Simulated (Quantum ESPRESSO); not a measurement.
Computed results, one entry a study.

```
! title: Cl K-edge XANES of KCaCl3 (Cm)
! method: X-ray absorption near-edge structure, plane-wave PAW LDA, one-electron final states by a Lanczos continued fraction (and 2 further levels or steps)
! program: Quantum ESPRESSO 7.5
! settings of one run: absorber element Cl, edge K, core hole FCH, operator dipole, 4×4×4 k-mesh, broadening Lorentzian half width 0.4 eV, core width tabulated 0.64 eV, cutoff 51 Ry, hole distance 5.407 Å
! notes: With each curve scaled to its own mean, the area from −2 to 6 eV with the hole is 6.5 against 6.3, and the centre of weight from −1 to 20 eV moves by +0.0 eV (first and strongest maxima below 20 eV: 2.2 eV (1.21), 4.8 eV (1.53), 5.6 eV (1.58) and 15.4 eV (1.60) without the hole, 2.1 eV (1.21), 4.8 eV (1.45), 5.6 eV (1.49) and 15.3 eV (1.71) with it); the shape changes all the same, by 19 % r.m.s. The holes are only 5.4 Å apart, so the shape is probably not converged with cell size; no larger cell was run here. The structure is a computed Materials Project entry and may be a hypothetical form.
! absorber and edge: Cl K, atom 3 of the ground-state input (counted from 1)
! surroundings: 1 Ca at 2.70 Å and 1 Ca at 2.71 Å (linear, site symmetry 1)
! highest intensity below 16 eV: 15.3 eV above the zero, height 1.71
! photon energy of the zero, with the added terms: 2809.3 eV (raw 2827.1 eV; LDA puts this hole about 10 eV below PBE, itself good to a few eV)
CELL_PARAMETERS angstrom
3.82287 -3.82431 0.00000
3.82287 3.82431 0.00000
-0.00053 0.00000 5.40652
ATOMIC_POSITIONS crystal
Ca 0.49789 0.49789 0.48521
K 0.99805 0.99805 0.99999
Cl 0.99942 0.49552 0.48278
Cl 0.50729 0.50729 0.98514
Cl 0.49552 0.99942 0.48278
```

Measured cost of this study's runs, whether or not they are used above (LDA, KCaCl3, 5 atoms), on shared hosts:

| program | run | k-mesh | cutoff | core hole | hardware | runs | wall time |
| --- | --- | --- | --- | --- | --- | --- | --- |
| Quantum ESPRESSO's pw.x | SCF | 5×5×5 | 51 Ry | – | 4 MPI ranks of AMD EPYC 9R14 (Zen 4) | 1 | 34 s |
| Quantum ESPRESSO's xspectra.x | absorption spectrum | 4×4×4 | 51 Ry | – | 4 MPI ranks of AMD EPYC 9R14 (Zen 4) | 2 | 48 to 50 s each |
| Quantum ESPRESSO's xspectra.x | a stored spectrum broadened anew | 4×4×4 | 51 Ry | – | 1 thread of AMD EPYC 9R14 (Zen 4) | 2 | 4.1 s each |
| Quantum ESPRESSO's pw.x | SCF | 4×4×4 | 51 Ry | – | 4 MPI ranks of AMD EPYC 9R14 (Zen 4) | 1 | 16 s |
| Quantum ESPRESSO's ld1.x | pseudopotential | – | – | FCH | 1 thread of AMD EPYC 9R14 (Zen 4) | 1 | 1.1 s |
| Quantum ESPRESSO's pw.x | SCF | 4×4×4 | 51 Ry | FCH | 4 MPI ranks of AMD EPYC 9R14 (Zen 4) | 2 | 16 to 20 s each |
| Quantum ESPRESSO's xspectra.x | absorption spectrum | 4×4×4 | 51 Ry | FCH | 4 MPI ranks of AMD EPYC 9R14 (Zen 4) | 2 | 47 to 49 s each |
| Quantum ESPRESSO's xspectra.x | a stored spectrum broadened anew | 4×4×4 | 51 Ry | FCH | 1 thread of AMD EPYC 9R14 (Zen 4) | 2 | 4 to 4.1 s each |

Each time is that of one step. Some steps read the files of earlier runs, which need not all be listed here.

[Logs are printed without paths, hosts, clocks, repeated set-up lines and the standing remarks that a program may print on its own settings, such as how far it seeks lower states.]

[Hosts, paths, dates, database ids (printed as entryN), source tags and the programs' standing remarks are cut or masked in the printed files.]

[Lists of maxima count a maximum above −3 eV only where it reaches 4 % of the highest in the window and stands out from its surroundings by 2 % of it (1.5 % where it reaches 55 %); shoulders and weaker maxima are passed over, and of the rest the first, up to two pre-edge ones and the few strongest are named.]
